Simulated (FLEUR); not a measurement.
## EuP: parallel and opposed starts

Does EuP prefer parallel or opposed moments?

Main program and level: FLEUR MaX-R8.1; PBE with U = 6 eV on Eu f; all-electron FLAPW, Dirac cores, scalar-relativistic bands.

### Step 1. Starting point

Symmetry: Fm-3m, No. 225, cubic system. The conventional cell has a = 5.916 Å, b = 5.916 Å, c = 5.916 Å, α = 90.00°, β = 90.00°, γ = 90.00°. Nearest to Eu lie 6 P at 2.96 Å. P has 6 Eu at 2.96 Å nearest. Farther neighbours are not listed.

As a file:

```cif
data_structure
_symmetry_space_group_name_H-M 'Fm-3m'
_symmetry_Int_Tables_number 225
_cell_length_a 5.9161
_cell_length_b 5.9161
_cell_length_c 5.9161
_cell_angle_alpha 90.000
_cell_angle_beta 90.000
_cell_angle_gamma 90.000
_cell_volume 207.07
loop_
_atom_site_label
_atom_site_type_symbol
_atom_site_symmetry_multiplicity
_atom_site_Wyckoff_symbol
_atom_site_fract_x
_atom_site_fract_y
_atom_site_fract_z
_atom_site_occupancy
Eu1 Eu 4 a 0.00000 0.00000 0.00000 1
P1 P 4 b 0.50000 0.00000 0.00000 1
```

The cell comes from a database of computed structures and need not be the stable phase.

### Step 2. Order 1, typed as ferro +

The parallel start is the test of whether parallel moments hold. A Hubbard U acts on the open shell, since semilocal functionals spread its electrons too much.

The file n_mmp_mat seeds the f occupations with whole cubic orbitals by Hund's first rule, so that the U acts from the first pass. inpgen writes inp.xml from crystal.txt; cutoffs, mixing, functional, smearing and local orbitals are then set in the file. The k list default-1 (kpts.xml, not shown) is a Γ-centred 8×8×8 mesh; where the ranks do not divide the number of points, some are split in two of half the weight.

inp.xml reads:

```
<?xml version="1.0" encoding="UTF-8" standalone="no"?>
<fleurInput fleurInputVersion="0.39">
   <comment>
      EuP
   </comment>
   <calculationSetup>
      <cutoffs Kmax="3.6" Gmax="10.8" GmaxXC="10.8" numbands="0"/>
      <scfLoop itmax="130" minDistance="0.0001" maxIterBroyd="15" imix="Anderson" alpha="0.05" precondParam="0.0" spinf="2.0" sdNocoIR="T"/>
      <coreElectrons ctail="T" frcor="F" kcrel="0" coretail_lmax="0"/>
      <xcFunctional name="pbe" relativisticCorrections="F"/>
      <magnetism jspins="2"/>
      <soc l_soc="F" theta="0.0" phi="0.0" spav="F"/>
      <expertModes spex="0" secvar="F"/>
      <geometryOptimization l_f="F" forcealpha="1.0" forcemix="BFGS" epsdisp="0.00001" epsforce="0.00001"/>
      <ldaU l_linMix="F" mixParam="0.05" spinf="1.0"/>
   </calculationSetup>
   <cell>
      <bzIntegration valenceElectrons="22.0" mode="hist" fermiSmearingEnergy="0.00110248">
         <kPointListSelection listName="default-1"/>
         <xi:include xmlns:xi="http://www.w3.org/2001/XInclude" href="kpts.xml"> </xi:include>
      </bzIntegration>
      <xi:include xmlns:xi="http://www.w3.org/2001/XInclude" href="sym.xml"> </xi:include>
      <bulkLattice scale="1.0">
         <bravaisMatrix>
            <row-1>    0.0000000000000000     5.5899484677579689     5.5899484677579689</row-1>
            <row-2>    5.5899484677579689     0.0000000000000000     5.5899484677579689</row-2>
            <row-3>    5.5899484677579689     5.5899484677579689     0.0000000000000000</row-3>
         </bravaisMatrix>
      </bulkLattice>
   </cell>
   <atomSpecies>
      <species name="Europium (7.000" element="Eu" atomicNumber="63">
         <mtSphere radius="2.8" gridPoints="925" logIncrement="0.014"/>
         <atomicCutoffs lmax="10" lnonsphr="8"/>
         <electronConfig flipSpins="F">
            <coreConfig>(1s1/2) (2s1/2) (2p1/2) (2p3/2) (3s1/2) (3p1/2) (3p3/2) (4s1/2) (3d3/2) (3d5/2) (4p1/2) (4p3/2) (4d3/2) (4d5/2)</coreConfig>
            <valenceConfig>(5s1/2) (5p1/2) (5p3/2) (6s1/2) (4f5/2) (4f7/2)</valenceConfig>
            <stateOccupation state="(4f5/2)" spinUp="3.0" spinDown="0.0"/>
            <stateOccupation state="(4f7/2)" spinUp="4.0" spinDown="0.0"/>
         </electronConfig>
         <energyParameters s="6" p="6" d="5" f="4"/>
         <ldaU l="3" U="6.0" J="0.0" l_amf="F"/>
         <lo type="SCLO" l="0" n="5" eDeriv="0"/>
         <lo type="SCLO" l="1" n="5" eDeriv="0"/>
      </species>
      <species name="Phosphorous (P)" element="P" atomicNumber="15">
         <mtSphere radius="2.15" gridPoints="711" logIncrement="0.016"/>
         <atomicCutoffs lmax="8" lnonsphr="6"/>
         <electronConfig flipSpins="F">
            <coreConfig>(1s1/2) (2s1/2) (2p1/2) (2p3/2)</coreConfig>
            <valenceConfig>(3s1/2) (3p1/2) (3p3/2)</valenceConfig>
            <stateOccupation state="(3p1/2)" spinUp="0.500000" spinDown="0.500000"/>
            <stateOccupation state="(3p3/2)" spinUp="1.000000" spinDown="1.000000"/>
         </electronConfig>
         <energyParameters s="3" p="3" d="3" f="4"/>
      </species>
   </atomSpecies>
   <atomGroups>
      <atomGroup species="Europium (7.000">
         <relPos label="                   1">.0000000000 .0000000000 .0000000000</relPos>
         <force calculate="T" relaxXYZ="TTT"/>
      </atomGroup>
      <atomGroup species="Phosphorous (P)">
         <relPos label="                   2">1.000/2.000 1.000/2.000 1.000/2.000</relPos>
         <force calculate="T" relaxXYZ="TTT"/>
      </atomGroup>
   </atomGroups>
   <output dos="F" band="F" slice="F">
      <bandDOS minEnergy="-.5*Htr" maxEnergy="0.5*Htr" sigma="0.015" storeEVData="T"/>
      <plotting iplot="0" polar="F">
         <plot TwoD="T" vec1="  1.0  0.0  0.0" vec2="  0.0  1.0  0.0" vec3="  0.0  0.0  1.0" zero="  0.0  0.0  0.0" file="plot"/>
      </plotting>
      <moessbauerParams electricFieldGradient="F" isomerShift="F" coreHyperfine="F" valenceHyperfine="F"/>
   </output>
</fleurInput>
```

crystal.txt reads:

```
EuP
&input film=F cartesian=F /
0.00000000000  2.95807333930  2.95807333930
2.95807333930  0.00000000000  2.95807333930
2.95807333930  2.95807333930  0.00000000000
1.8897261246
1.0 1.0 1.0

2
63 0.00000000000  0.00000000000  0.00000000000 : 7.000
15 0.50000000000  0.50000000000  0.50000000000

&kpt div1=8 div2=8 div3=8 gamma=T /
```

The run is started by

```sh
$ OMP_NUM_THREADS=1 inpgen -f crystal.txt > inpgen.log  # inp.xml is then edited as shown
$ OMP_NUM_THREADS=1 mpirun -n 4 fleur_MPI > fleur.log
```

The log of the run:

```text
Welcome to FLEUR        (www.flapw.de)
      MaX-Release 8.1          (www.max-centre.eu)

 ========== k-point set info ==========
 Selected k-point list: default-1
 k-point list type: mesh
 0 x 0 x 0
 Number of k points: 32

 ------------Calculation Setup---------------------------
 Number of MPI-tasks      :            4
 Number of PE/node        :            4
 Number of OMP-threads    :            1
 k-points in parallel     :            4
 pe's per k-point         :            1
 No of k-point loops      :            8
 Eigenvalue solver        :       lapack
 Number of basis functions:          302
 Approximate size of matrices (H+S) per k-point:         0.001 GB
 --------------------------------------------------------
 Iteration:     1   Distance:      21.32553737 me/bohr^3
 Iteration:     2   Distance:      10.47545972 me/bohr^3
 Iteration:     3   Distance:       4.20278841 me/bohr^3
 Iteration:     4   Distance:       3.65359496 me/bohr^3
 Iteration:     5   Distance:       2.06178091 me/bohr^3
 Iteration:     6   Distance:       2.46807188 me/bohr^3
 Iteration:     7   Distance:       0.55042346 me/bohr^3
 Iteration:     8   Distance:       0.48947896 me/bohr^3
 Iteration:     9   Distance:       0.14923432 me/bohr^3
 Iteration:    10   Distance:       0.08895607 me/bohr^3
 Iteration:    11   Distance:       0.09206997 me/bohr^3
 Iteration:    12   Distance:       0.08649733 me/bohr^3
 Iteration:    13   Distance:       0.03470424 me/bohr^3
 Iteration:    14   Distance:       0.02405034 me/bohr^3
 Iteration:    15   Distance:       0.00386766 me/bohr^3
 Iteration:    16   Distance:       0.00367539 me/bohr^3
 Iteration:    17   Distance:       0.00352350 me/bohr^3
 Iteration:    18   Distance:       0.00145758 me/bohr^3
 Iteration:    19   Distance:       0.00056319 me/bohr^3
 Iteration:    20   Distance:       0.00028588 me/bohr^3
 Iteration:    21   Distance:       0.00029015 me/bohr^3
 Iteration:    22   Distance:       0.00023100 me/bohr^3
 Iteration:    23   Distance:       0.00003265 me/bohr^3

 ********************************************************************
 Run finished successfully
 Stop message:
   all done
 ********************************************************************

--- out.xml (last complete iteration) ---
<iteration numberForCurrentRun="   23" overallNumber="   23">
         [... left out ...]
         <bandgap value="0.0187889434" units="eV"/>
         <sumValenceSingleParticleEnergies value="-2.7239429608" units="Htr"/>
         <FermiEnergy value="0.2177317277" units="Htr"/>
         <valenceDensity>
            <mtCharges spin="1">
               <mtCharge atomType="1" total="10.9751917" s="1.0549741" p="2.9473774" d="0.2534319" f="6.7163973"/>
               <mtCharge atomType="2" total="1.5360537" s="0.6286844" p="0.8967144" d="0.0092634" f="0.0011146"/>
            </mtCharges>
            <mtCharges spin="2">
               <mtCharge atomType="1" total="4.2102006" s="1.0484494" p="2.9218540" d="0.2193934" f="0.0172547"/>
               <mtCharge atomType="2" total="1.6239896" s="0.6382560" p="0.9788455" d="0.0060420" f="0.0006896"/>
            </mtCharges>
            <spinDependentCharge spin="1" total="14.3641895" interstitial="1.8529442" mtSpheres="12.5112453"/>
            <spinDependentCharge spin="2" total="7.6358105" interstitial="1.8016203" mtSpheres="5.8341902"/>
            <totalCharge value="22.0000000000"/>
         </valenceDensity>
         [... left out ...]
         <allElectronCharges>
            <spinDependentCharge spin="1" total="42.3641895" interstitial="1.8531596" mtSpheres="40.5110299"/>
            <spinDependentCharge spin="2" total="35.6358105" interstitial="1.8018386" mtSpheres="33.8339719"/>
            <totalCharge value="77.9999999822"/>
         </allElectronCharges>
         <magneticMomentsInMTSpheres units="muBohr">
            <globalMagMoment atomType="1" vec="0.00000   0.00000   6.76499"/>
            <localMagMoment atomType="1" vec="0.00000   0.00000   6.76499"/>
            <globalMagMoment atomType="2" vec="0.00000   0.00000  -0.08793"/>
            <localMagMoment atomType="2" vec="0.00000   0.00000  -0.08793"/>
         </magneticMomentsInMTSpheres>
         <moessbauerParams unitsHFF="kG" unitsIS="e/bohr^3" unitsEFG="Htr/bohr^2">
         </moessbauerParams>
         <totalEnergy value="   -11194.6307588440" units="Htr">
            <sumOfEigenvalues value="    -6864.7272122741">
               <coreElectrons value="-6862.0032693134"/>
               <valenceElectrons value="-2.7239429608"/>
            </sumOfEigenvalues>
            <densityCoulombPotentialIntegral value="-18660.3184170470"/>
            <densityEffectivePotentialIntegral value="-19008.8108121761"/>
            <chargeDenXCDenIntegral value="-266.9036988656"/>
            <FockExchangeEnergyValence value="0.0000000000"/>
            <FockExchangeEnergyCore value="0.0000000000"/>
            <atomTypeDependentContributions atomType="1">
               <electronNucleiInteractionDifferentMTs value="13303.4886123737"/>
               <MadelungTerm value="-27.4055625525"/>
            </atomTypeDependentContributions>
            <atomTypeDependentContributions atomType="2">
               <electronNucleiInteractionDifferentMTs value="403.6350132858"/>
               <MadelungTerm value="-7.8331643760"/>
            </atomTypeDependentContributions>
            <dftUCorrection value="-0.7109012312"/>
            <tkbTimesEntropy value="0.0003060413"/>
            <freeEnergy value="-11194.6310648853"/>
            <extrapolationTo0K value="-11194.6309118647"/>
         </totalEnergy>
         <ldaUDensityMatrix>
            <densityMatrixFor spin="1" atomType="1" uIndex="1" l="3" U="6.00000000" J="0.00000000">
               (+0.94958,+0.00000) (+0.00000,+0.00000) (+0.00000,+0.00000) (+0.00000,+0.00000) (-0.02205,+0.00000) (+0.00000,+0.00000) (+0.00000,+0.00000)
               (+0.00000,+0.00000) (+0.98140,+0.00000) (+0.00000,+0.00000) (+0.00000,+0.00000) (+0.00000,+0.00000) (-0.00336,+0.00000) (+0.00000,+0.00000)
               (+0.00000,+0.00000) (+0.00000,+0.00000) (+0.96097,+0.00000) (+0.00000,+0.00000) (+0.00000,+0.00000) (+0.00000,+0.00000) (-0.02205,+0.00000)
               (+0.00000,+0.00000) (+0.00000,+0.00000) (+0.00000,+0.00000) (+0.93250,+0.00000) (+0.00000,+0.00000) (+0.00000,+0.00000) (+0.00000,+0.00000)
               (-0.02205,+0.00000) (+0.00000,+0.00000) (+0.00000,+0.00000) (+0.00000,+0.00000) (+0.96097,+0.00000) (+0.00000,+0.00000) (+0.00000,+0.00000)
               (+0.00000,+0.00000) (-0.00336,+0.00000) (+0.00000,+0.00000) (+0.00000,+0.00000) (+0.00000,+0.00000) (+0.98140,+0.00000) (+0.00000,+0.00000)
               (+0.00000,+0.00000) (+0.00000,+0.00000) (-0.02205,+0.00000) (+0.00000,+0.00000) (+0.00000,+0.00000) (+0.00000,+0.00000) (+0.94958,+0.00000)
            </densityMatrixFor>
            <densityMatrixFor spin="2" atomType="1" uIndex="1" l="3" U="6.00000000" J="0.00000000">
               (+0.00317,+0.00000) (+0.00000,+0.00000) (+0.00000,+0.00000) (+0.00000,+0.00000) (+0.00122,+0.00000) (+0.00000,+0.00000) (+0.00000,+0.00000)
               (+0.00000,+0.00000) (+0.00086,+0.00000) (+0.00000,+0.00000) (+0.00000,+0.00000) (+0.00000,+0.00000) (+0.00073,+0.00000) (+0.00000,+0.00000)
               (+0.00000,+0.00000) (+0.00000,+0.00000) (+0.00254,+0.00000) (+0.00000,+0.00000) (+0.00000,+0.00000) (+0.00000,+0.00000) (+0.00122,+0.00000)
               (+0.00000,+0.00000) (+0.00000,+0.00000) (+0.00000,+0.00000) (+0.00411,+0.00000) (+0.00000,+0.00000) (+0.00000,+0.00000) (+0.00000,+0.00000)
               (+0.00122,+0.00000) (+0.00000,+0.00000) (+0.00000,+0.00000) (+0.00000,+0.00000) (+0.00254,+0.00000) (+0.00000,+0.00000) (+0.00000,+0.00000)
               (+0.00000,+0.00000) (+0.00073,+0.00000) (+0.00000,+0.00000) (+0.00000,+0.00000) (+0.00000,+0.00000) (+0.00086,+0.00000) (+0.00000,+0.00000)
               (+0.00000,+0.00000) (+0.00000,+0.00000) (+0.00122,+0.00000) (+0.00000,+0.00000) (+0.00000,+0.00000) (+0.00000,+0.00000) (+0.00317,+0.00000)
            </densityMatrixFor>
         </ldaUDensityMatrix>
         <ldaUDensityMatrixConvergence>
            <distance spin="1" distance="0.000003"/>
            <distance spin="2" distance="0.000000"/>
         </ldaUDensityMatrixConvergence>
         <densityConvergence units="me/bohr^3">
            <chargeDensity spin="1" distance="0.0000320802"/>
            <chargeDensity spin="2" distance="0.0000056964"/>
            <overallChargeDensity distance="0.0000325095"/>
            <spinDensity distance="0.0000326544"/>
         </densityConvergence>
      </iteration>
```

Wall time 29 s (4 MPI ranks of AMD EPYC 7R43, shared host); peak memory 0.27 GiB.

Read from the output:

```yaml
free_energy: -304621.4298 eV
program_s_band_gap_on_this_mesh_in_a_metal_only_a_level_spacing: 0.01879 eV
magnetization: 6.728 μB
final_state: ferromagnetic, with opposed induced moments
largest_moment: 6.765 μB
```

After 23 cycles the largest moment stands at 6.76 μB.

(Continued in part 2 of 3.)

[Logs and program files are shortened in this print: banners, set-up blocks, solver, clock and traceback lines can be left out without a mark of their own.]

[Logs are printed without paths, hosts, clocks, repeated set-up lines and the standing remarks that a program may print on its own settings, such as how far it seeks lower states.]

[Hosts, paths, dates, database ids (printed as entryN), source tags and the programs' standing remarks are cut or masked in the printed files.]

[Where a cell is said to come from a database of computed structures, the database is the Materials Project.]
